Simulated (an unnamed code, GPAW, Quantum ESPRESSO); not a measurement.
# The (001) face of ZrSnTe (12-atom slab): surface electronic structure, part 6 of 10

How far below the vacuum do the levels of the (001) face of ZrSnTe (12-atom slab) lie, and where along the normal do they sit?

What experiments report for this system:
- Band energy, binding energy of the turning point of the alpha2 band along Gamma-X, below Fermi level: 80 meV (ARPES; flux-grown single crystal cleaved in situ, Zr and Te terminated (001) surface; surface-derived band, mainly from the top unit cell; compare with a slab calculation, not bulk). “Emergence of topological bands on the surface of ZrSnTe crystal”, 2016, arxiv:1601.07294.

unnamed code, Quantum ESPRESSO 7.5 and GPAW 26.7.0; DFT, LDA, plane-wave PAW, default files, scalar-relativistic (the session's first sound run).

So far, work function, upper face (eV): step 3 (relaxation, LDA) 4.79; step 4 (bands by layer, LDA) 4.80; step 5 (with spin–orbit coupling, LDA spin-orbit) 4.78; step 8 (Quantum ESPRESSO: planar potential) 4.82.

### Step 9. Projected DOS and spectra

Level of this step: DFT, LDA, plane waves, ultrasoft GBRV pseudopotentials, scalar-relativistic (Quantum ESPRESSO).

projwfc.x splits the states by atom and shell, which the spectra need, since each shell has its own cross section.

Input file projwfc.in:

```
&projwfc
  prefix = 'pes'
  outdir = './tmp'
  filpdos = 'pes'
  ngauss = 0
  degauss = 0.01102
  DeltaE = 0.05
  Emin = -25.58
  Emax = 16.42
/
```

Launch:

```console
> OMP_NUM_THREADS=1 mpirun -n 4 projwfc.x -in projwfc.in > projwfc.out
```

The log of the run:

```text
[banner, memory and clock lines left out]
Program PROJWFC v.7.5 starts

          URL

     ./tmp/pes.save/

     IMPORTANT: XC functional enforced from input :
     Exchange-correlation= PZ
                           (   1   1   0   0   0   0   0)
     Any further DFT definition will be discarded
     Please, verify this is what you really want

     negative rho (up, down):  2.488E-01 0.000E+00

     Gaussian broadening (read from input): ngauss,degauss=   0    0.011020

     Calling projwave ....
     one sub-group per band group will be used

     linear algebra parallelized on   4 procs

  Problem Sizes
  natomwfc =          104
  nx       =           52
  nbnd     =           81
  nkstot   =           21
  npwx     =         3832
  nkb      =          196

     Atomic states used for projection
     (read from pseudopotential files):

     state #   1: atom   1 (Te ), wfc  1 (l=0 m= 1)
     state #   2: atom   1 (Te ), wfc  2 (l=1 m= 1)
     state #   3: atom   1 (Te ), wfc  2 (l=1 m= 2)
     state #   4: atom   1 (Te ), wfc  2 (l=1 m= 3)
     state #   5: atom   2 (Zr ), wfc  1 (l=0 m= 1)
     state #   6: atom   2 (Zr ), wfc  2 (l=1 m= 1)
     state #   7: atom   2 (Zr ), wfc  2 (l=1 m= 2)
     state #   8: atom   2 (Zr ), wfc  2 (l=1 m= 3)
     state #   9: atom   2 (Zr ), wfc  3 (l=2 m= 1)
     state #  10: atom   2 (Zr ), wfc  3 (l=2 m= 2)
     state #  11: atom   2 (Zr ), wfc  3 (l=2 m= 3)
     state #  12: atom   2 (Zr ), wfc  3 (l=2 m= 4)
     state #  13: atom   2 (Zr ), wfc  3 (l=2 m= 5)
     state #  14: atom   2 (Zr ), wfc  4 (l=0 m= 1)
     state #  15: atom   2 (Zr ), wfc  5 (l=1 m= 1)
     state #  16: atom   2 (Zr ), wfc  5 (l=1 m= 2)
     state #  17: atom   2 (Zr ), wfc  5 (l=1 m= 3)
     state #  18: atom   3 (Sn ), wfc  1 (l=2 m= 1)
     state #  19: atom   3 (Sn ), wfc  1 (l=2 m= 2)
     state #  20: atom   3 (Sn ), wfc  1 (l=2 m= 3)
     state #  21: atom   3 (Sn ), wfc  1 (l=2 m= 4)
     state #  22: atom   3 (Sn ), wfc  1 (l=2 m= 5)
     state #  23: atom   3 (Sn ), wfc  2 (l=0 m= 1)
     state #  24: atom   3 (Sn ), wfc  3 (l=1 m= 1)
     state #  25: atom   3 (Sn ), wfc  3 (l=1 m= 2)
     state #  26: atom   3 (Sn ), wfc  3 (l=1 m= 3)
     state #  27: atom   4 (Sn ), wfc  1 (l=2 m= 1)
     state #  28: atom   4 (Sn ), wfc  1 (l=2 m= 2)
     state #  29: atom   4 (Sn ), wfc  1 (l=2 m= 3)
     state #  30: atom   4 (Sn ), wfc  1 (l=2 m= 4)
     state #  31: atom   4 (Sn ), wfc  1 (l=2 m= 5)
     state #  32: atom   4 (Sn ), wfc  2 (l=0 m= 1)
     state #  33: atom   4 (Sn ), wfc  3 (l=1 m= 1)
[...]
state #  36: atom   5 (Zr ), wfc  1 (l=0 m= 1)
     state #  37: atom   5 (Zr ), wfc  2 (l=1 m= 1)
     state #  38: atom   5 (Zr ), wfc  2 (l=1 m= 2)
[...]
state #  49: atom   6 (Te ), wfc  1 (l=0 m= 1)
     state #  50: atom   6 (Te ), wfc  2 (l=1 m= 1)
     state #  51: atom   6 (Te ), wfc  2 (l=1 m= 2)
     state #  52: atom   6 (Te ), wfc  2 (l=1 m= 3)
     state #  53: atom   7 (Te ), wfc  1 (l=0 m= 1)
     state #  54: atom   7 (Te ), wfc  2 (l=1 m= 1)
     state #  55: atom   7 (Te ), wfc  2 (l=1 m= 2)
     state #  56: atom   7 (Te ), wfc  2 (l=1 m= 3)
[...]
state #  80: atom  10 (Sn ), wfc  1 (l=2 m= 2)
     state #  81: atom  10 (Sn ), wfc  1 (l=2 m= 3)
     state #  82: atom  10 (Sn ), wfc  1 (l=2 m= 4)
     state #  83: atom  10 (Sn ), wfc  1 (l=2 m= 5)
     state #  84: atom  10 (Sn ), wfc  2 (l=0 m= 1)
     state #  85: atom  10 (Sn ), wfc  3 (l=1 m= 1)
     state #  86: atom  10 (Sn ), wfc  3 (l=1 m= 2)
     state #  87: atom  10 (Sn ), wfc  3 (l=1 m= 3)
[...]
state #  93: atom  11 (Zr ), wfc  3 (l=2 m= 2)
     state #  94: atom  11 (Zr ), wfc  3 (l=2 m= 3)
     state #  95: atom  11 (Zr ), wfc  3 (l=2 m= 4)
     state #  96: atom  11 (Zr ), wfc  3 (l=2 m= 5)
     state #  97: atom  11 (Zr ), wfc  4 (l=0 m= 1)
     state #  98: atom  11 (Zr ), wfc  5 (l=1 m= 1)
     state #  99: atom  11 (Zr ), wfc  5 (l=1 m= 2)
     state # 100: atom  11 (Zr ), wfc  5 (l=1 m= 3)
     state # 101: atom  12 (Te ), wfc  1 (l=0 m= 1)
     state # 102: atom  12 (Te ), wfc  2 (l=1 m= 1)
     state # 103: atom  12 (Te ), wfc  2 (l=1 m= 2)
     state # 104: atom  12 (Te ), wfc  2 (l=1 m= 3)

 k =   0.0000000000  0.0000000000  0.0000000000
==== e(   1) =   -45.22041 eV ====
     psi = 0.491*[#   5]+0.491*[#  88]+0.002*[#  24]+0.002*[#  33]+0.002*[#  76]
          +0.002*[#  85]+0.001*[#   2]+0.001*[# 102]
    |psi|^2 = 1.000
==== e(   2) =   -45.22041 eV ====
     psi = 0.491*[#   5]+0.491*[#  88]+0.002*[#  24]+0.002*[#  33]+0.002*[#  76]
          +0.002*[#  85]+0.001*[#   2]+0.001*[#  46]+0.001*[#  67]+0.001*[# 102]

    |psi|^2 = 1.000
==== e(   3) =   -45.16440 eV ====
     psi = 0.490*[#  36]+0.490*[#  57]+0.003*[#  24]+0.003*[#  33]+0.003*[#  76]
          +0.003*[#  85]+0.002*[#  46]+0.002*[#  67]
    |psi|^2 = 1.000
==== e(   4) =   -45.16418 eV ====
     psi = 0.489*[#  36]+0.489*[#  57]+0.004*[#  50]+0.004*[#  54]+0.002*[#  24]
          +0.002*[#  33]+0.002*[#  76]+0.002*[#  85]+0.001*[#  46]+0.001*[#  67]

    |psi|^2 = 1.000
==== e(   5) =   -23.28572 eV ====
     psi = 0.493*[#   6]+0.493*[#  89]+0.001*[#  24]+0.001*[#  33]+0.001*[#  76]
          +0.001*[#  85]+0.001*[#  46]+0.001*[#  67]
    |psi|^2 = 1.000
==== e(   6) =   -23.28572 eV ====
     psi = 0.493*[#   6]+0.493*[#  89]+0.002*[#  46]+0.002*[#  67]+0.001*[#  24]
          +0.001*[#  33]+0.001*[#  76]+0.001*[#  85]
    |psi|^2 = 1.000
==== e(   7) =   -23.26533 eV ====
     psi = 0.245*[#   7]+0.245*[#   8]+0.245*[#  90]+0.245*[#  91]+0.002*[#  16]
          +0.002*[#  17]+0.002*[#  99]+0.002*[# 100]+0.001*[#   3]+0.001*[#   4]
          +0.001*[# 103]+0.001*[# 104]
    |psi|^2 = 1.000
==== e(   8) =   -23.26533 eV ====
     psi = 0.245*[#   7]+0.245*[#   8]+0.245*[#  90]+0.245*[#  91]+0.002*[#  16]
          +0.002*[#  17]+0.002*[#  99]+0.002*[# 100]+0.001*[#   3]+0.001*[#   4]
          +0.001*[# 103]+0.001*[# 104]
    |psi|^2 = 1.000
==== e(   9) =   -23.26533 eV ====
     psi = 0.245*[#   7]+0.245*[#   8]+0.245*[#  90]+0.245*[#  91]+0.002*[#  16]
          +0.002*[#  17]+0.002*[#  99]+0.002*[# 100]+0.001*[#   3]+0.001*[#   4]
          +0.001*[# 103]+0.001*[# 104]
    |psi|^2 = 1.000
==== e(  10) =   -23.26533 eV ====
     psi = 0.245*[#   7]+0.245*[#   8]+0.245*[#  90]+0.245*[#  91]+0.002*[#  16]
          +0.002*[#  17]+0.002*[#  99]+0.002*[# 100]+0.001*[#   3]+0.001*[#   4]
          +0.001*[# 103]+0.001*[# 104]
    |psi|^2 = 1.000
==== e(  11) =   -23.24981 eV ====
     psi = 0.245*[#  38]+0.245*[#  39]+0.245*[#  59]+0.245*[#  60]+0.002*[#  47]
[...]
+0.002*[#  88]+0.001*[#   6]+0.001*[#  89]
[...]
+0.004*[#  66]+0.002*[#   5]+0.002*[#  88]
[...]
+0.114*[#  64]+0.094*[#  12]+0.094*[#  95]
[...]
+0.001*[#  57]
[...]
+0.002*[#  16]+0.002*[#  17]+0.002*[#  99]+0.002*[# 100]
[...]
+0.002*[#  16]+0.002*[#  17]+0.002*[#  99]+0.002*[# 100]
[...]
+0.002*[#  87]
[...]
+0.002*[#  87]
[...]
+0.006*[#   1]+0.006*[# 101]+0.001*[#  37]+0.001*[#  58]
[...]
+0.001*[#  76]+0.001*[#  85]
[...]
psi = 0.490*[#  44]+0.490*[#  65]
[...]
psi = 0.492*[#  44]+0.492*[#  65]+0.001*[#  13]+0.001*[#  96]
[...]
psi = 0.493*[#  13]+0.493*[#  96]
[...]
psi = 0.492*[#  13]+0.492*[#  96]+0.001*[#  44]+0.001*[#  65]
[...]
+0.002*[#  77]+0.002*[#  87]
[...]
+0.002*[#  77]+0.002*[#  87]
[...]
+0.003*[#  75]+0.003*[#  84]+0.002*[#  15]+0.002*[#  98]
[...]
+0.002*[#  75]+0.002*[#  84]
[...]
+0.015*[#  51]+0.015*[#  52]+0.015*[#  55]+0.015*[#  56]
[...]
+0.015*[#  51]+0.015*[#  52]+0.015*[#  55]+0.015*[#  56]
[...]
k =   0.0000000000  0.1000000000  0.0000000000
[...]
+0.001*[#   2]+0.001*[# 102]
[...]
+0.001*[#   2]+0.001*[# 102]
[...]
+0.002*[#  68]+0.002*[#  69]
[...]
+0.001*[#  48]+0.001*[#  67]+0.001*[#  68]+0.001*[#  69]
[...]
+0.001*[# 103]+0.001*[# 104]
[...]
psi = 0.250*[#  22]+0.250*[#  31]+0.250*[#  74]+0.250*[#  83]
[...]
psi = 0.250*[#  22]+0.250*[#  31]+0.250*[#  74]+0.250*[#  83]
[...]
+0.002*[#  99]+0.002*[# 100]+0.001*[#  36]+0.001*[#  57]
[...]
+0.001*[#  77]+0.001*[#  78]+0.001*[#  86]+0.001*[#  87]
[...]
+0.001*[#  62]+0.001*[#  63]+0.001*[#  78]+0.001*[#  86]
[...]
+0.002*[#  23]+0.002*[#  32]+0.002*[#  75]+0.002*[#  84]
[...]
+0.003*[# 103]+0.003*[# 104]+0.001*[#  12]+0.001*[#  95]
[...]
+0.001*[# 104]
[...]
+0.002*[# 100]
[...]
+0.002*[#  86]
[...]
+0.003*[#  86]
[...]
k =   0.0000000000  0.2000000000  0.0000000000
[...]
+0.001*[#  56]
[...]
+0.073*[#  91]
[...]
+0.073*[#  91]
[...]
+0.001*[#  58]
[...]
psi = 0.248*[#  21]+0.248*[#  30]+0.248*[#  73]+0.248*[#  82]
[...]
psi = 0.248*[#  21]+0.248*[#  30]+0.248*[#  73]+0.248*[#  82]
[...]
psi = 0.248*[#  18]+0.248*[#  27]+0.248*[#  70]+0.248*[#  79]
[...]
psi = 0.248*[#  18]+0.248*[#  27]+0.248*[#  70]+0.248*[#  79]
[...]
+0.123*[#  29]+0.123*[#  72]+0.123*[#  80]
[...]
psi = 0.249*[#  18]+0.249*[#  27]+0.249*[#  70]+0.249*[#  79]
[...]
psi = 0.249*[#  18]+0.249*[#  27]+0.249*[#  70]+0.249*[#  79]
[...]
psi = 0.249*[#  22]+0.249*[#  31]+0.249*[#  74]+0.249*[#  83]
[...]
psi = 0.249*[#  22]+0.249*[#  31]+0.249*[#  74]+0.249*[#  83]
[...]
+0.001*[#  85]
[...]
+0.002*[#  63]
[...]
+0.001*[#  43]+0.001*[#  64]+0.001*[#  45]+0.001*[#  66]
[...]
+0.002*[#  68]+0.002*[#  69]
[...]
+0.002*[#  26]+0.002*[#  34]+0.002*[#  77]+0.002*[#  87]
[...]
+0.002*[#  62]+0.002*[#  63]
[...]
+0.001*[#  99]+0.001*[# 100]
[...]
+0.001*[#  99]+0.001*[# 100]+0.001*[#  45]+0.001*[#  66]
[...]
+0.001*[#  32]+0.001*[#  75]+0.001*[#  84]
[...]
+0.001*[#  25]+0.001*[#  35]+0.001*[#  78]+0.001*[#  86]
[...]
psi
[... cut ...]
         +0.001*[#  94]
[...]
+0.001*[#  94]
[...]
+0.002*[#  92]+0.001*[#   2]+0.001*[# 102]
[...]
+0.001*[#  61]+0.001*[#   2]+0.001*[# 102]
[...]
+0.001*[#  83]
[...]
+0.001*[#  83]
[...]
+0.002*[# 102]+0.002*[#  96]
[...]
+0.003*[#  39]+0.003*[#  59]+0.003*[#  60]
[...]
+0.001*[#  58]+0.001*[#   5]
[...]
+0.001*[#  58]+0.001*[#  59]+0.001*[#  60]
[...]
+0.002*[#  98]
[...]
+0.002*[#  13]+0.002*[#  96]+0.001*[#   5]+0.001*[#  88]
[...]
+0.002*[#  90]+0.002*[#  91]
[...]
+0.002*[#  90]+0.002*[#  91]
[...]
+0.001*[#  97]
[...]
+0.001*[#  85]
[...]
+0.003*[#  77]+0.003*[#  87]+0.002*[#  14]+0.002*[#  97]
    |psi|^2 = 0.995
==== e(  61) =     2.54154 eV ====
     psi = 0.111*[#  24]+0.111*[#  33]+0.111*[#  76]+0.111*[#  85]+0.057*[#  10]
[...]
+0.009*[#  99]+0.009*[# 100]+0.007*[#  12]+0.007*[#  95]
    |psi|^2 = 0.994
==== e(  62) =     2.66476 eV ====
     psi = 0.097*[#  24]+0.097*[#  33]+0.097*[#  76]+0.097*[#  85]+0.076*[#  41]
[...]
+0.003*[#  64]+0.003*[#  68]+0.003*[#  69]
    |psi|^2 = 0.996
==== e(  63) =     2.88550 eV ====
     psi = 0.176*[#   2]+0.176*[# 102]+0.044*[#  13]+0.044*[#  24]+0.044*[#  33]
[...]
|psi|^2 = 0.995
==== e(  64) =     2.90098 eV ====
     psi = 0.217*[#   2]+0.217*[# 102]+0.051*[#  13]+0.051*[#  96]+0.031*[#  24]
[...]
+0.003*[#  67]+0.003*[#  40]+0.003*[#  61]
    |psi|^2 = 0.993
==== e(  65) =     5.46794 eV ====
     psi = 0.269*[#   9]+0.269*[#  92]+0.055*[#  40]+0.055*[#  61]+0.040*[#  14]
[...]
+0.001*[#  46]+0.001*[#  67]
    |psi|^2 = 0.973
==== e(  66) =     5.60437 eV ====
     psi = 0.319*[#   9]+0.319*[#  92]+0.041*[#  15]+0.041*[#  98]+0.041*[#  14]
[...]
+0.008*[#  96]+0.006*[#  49]+0.006*[#  53]+0.004*[#  50]+0.004*[#  54]
          +0.004*[#  46]+0.004*[#  67]+0.003*[#  41]+0.003*[#  42]+0.003*[#  62]
          +0.003*[#  63]+0.002*[#  10]+0.002*[#  11]+0.002*[#  93]+0.002*[#  94]
          +0.001*[#  45]+0.001*[#  66]+0.001*[#  25]+0.001*[#  35]+0.001*[#  78]
          +0.001*[#  86]
    |psi|^2 = 0.983
==== e(  67) =     5.98159 eV ====
     psi = 0.333*[#  43]+0.333*[#  64]+0.125*[#  12]+0.125*[#  95]+0.004*[#  25]
          +0.004*[#  35]+0.004*[#  78]+0.004*[#  86]+0.004*[#  10]+0.004*[#  11]
          +0.004*[#  93]+0.004*[#  94]+0.003*[#  23]+0.003*[#  32]+0.003*[#  75]
          +0.003*[#  84]+0.002*[#  26]+0.002*[#  34]+0.002*[#  77]+0.002*[#  87]
          +0.002*[#  51]+0.002*[#  52]+0.002*[#  55]+0.002*[#  56]
    |psi|^2 = 0.986
==== e(  68) =     5.99954 eV ====
     psi = 0.147*[#  40]+0.147*[#  61]+0.097*[#  45]+0.097*[#  66]+0.075*[#   9]
          +0.075*[#  92]+0.028*[#  14]+0.028*[#  97]+0.021*[#  10]+0.021*[#  11]
          +0.021*[#  93]+0.021*[#  94]+0.014*[#  23]+0.014*[#  32]+0.0
```

Numbers from this step:

```yaml
share_of_occupied_states_in_no_projected_shell: 0.0023 of the occupied states in the window
dos_at_the_fermi_level: 3.719 states/eV/cell
```

(Continued in part 7 of 10.)

[Logs are printed without paths, hosts, clocks, repeated set-up lines and the standing remarks that a program may print on its own settings, such as how far it seeks lower states.]

[Hosts, paths, dates, database ids (printed as entryN), source tags and the programs' standing remarks are cut or masked in the printed files.]

[Maps of the electrostatic potential energy from the unnamed code leave out the sawtooth potential of an applied field or a dipole correction, so their vacuum need not be flat; work functions include it.]
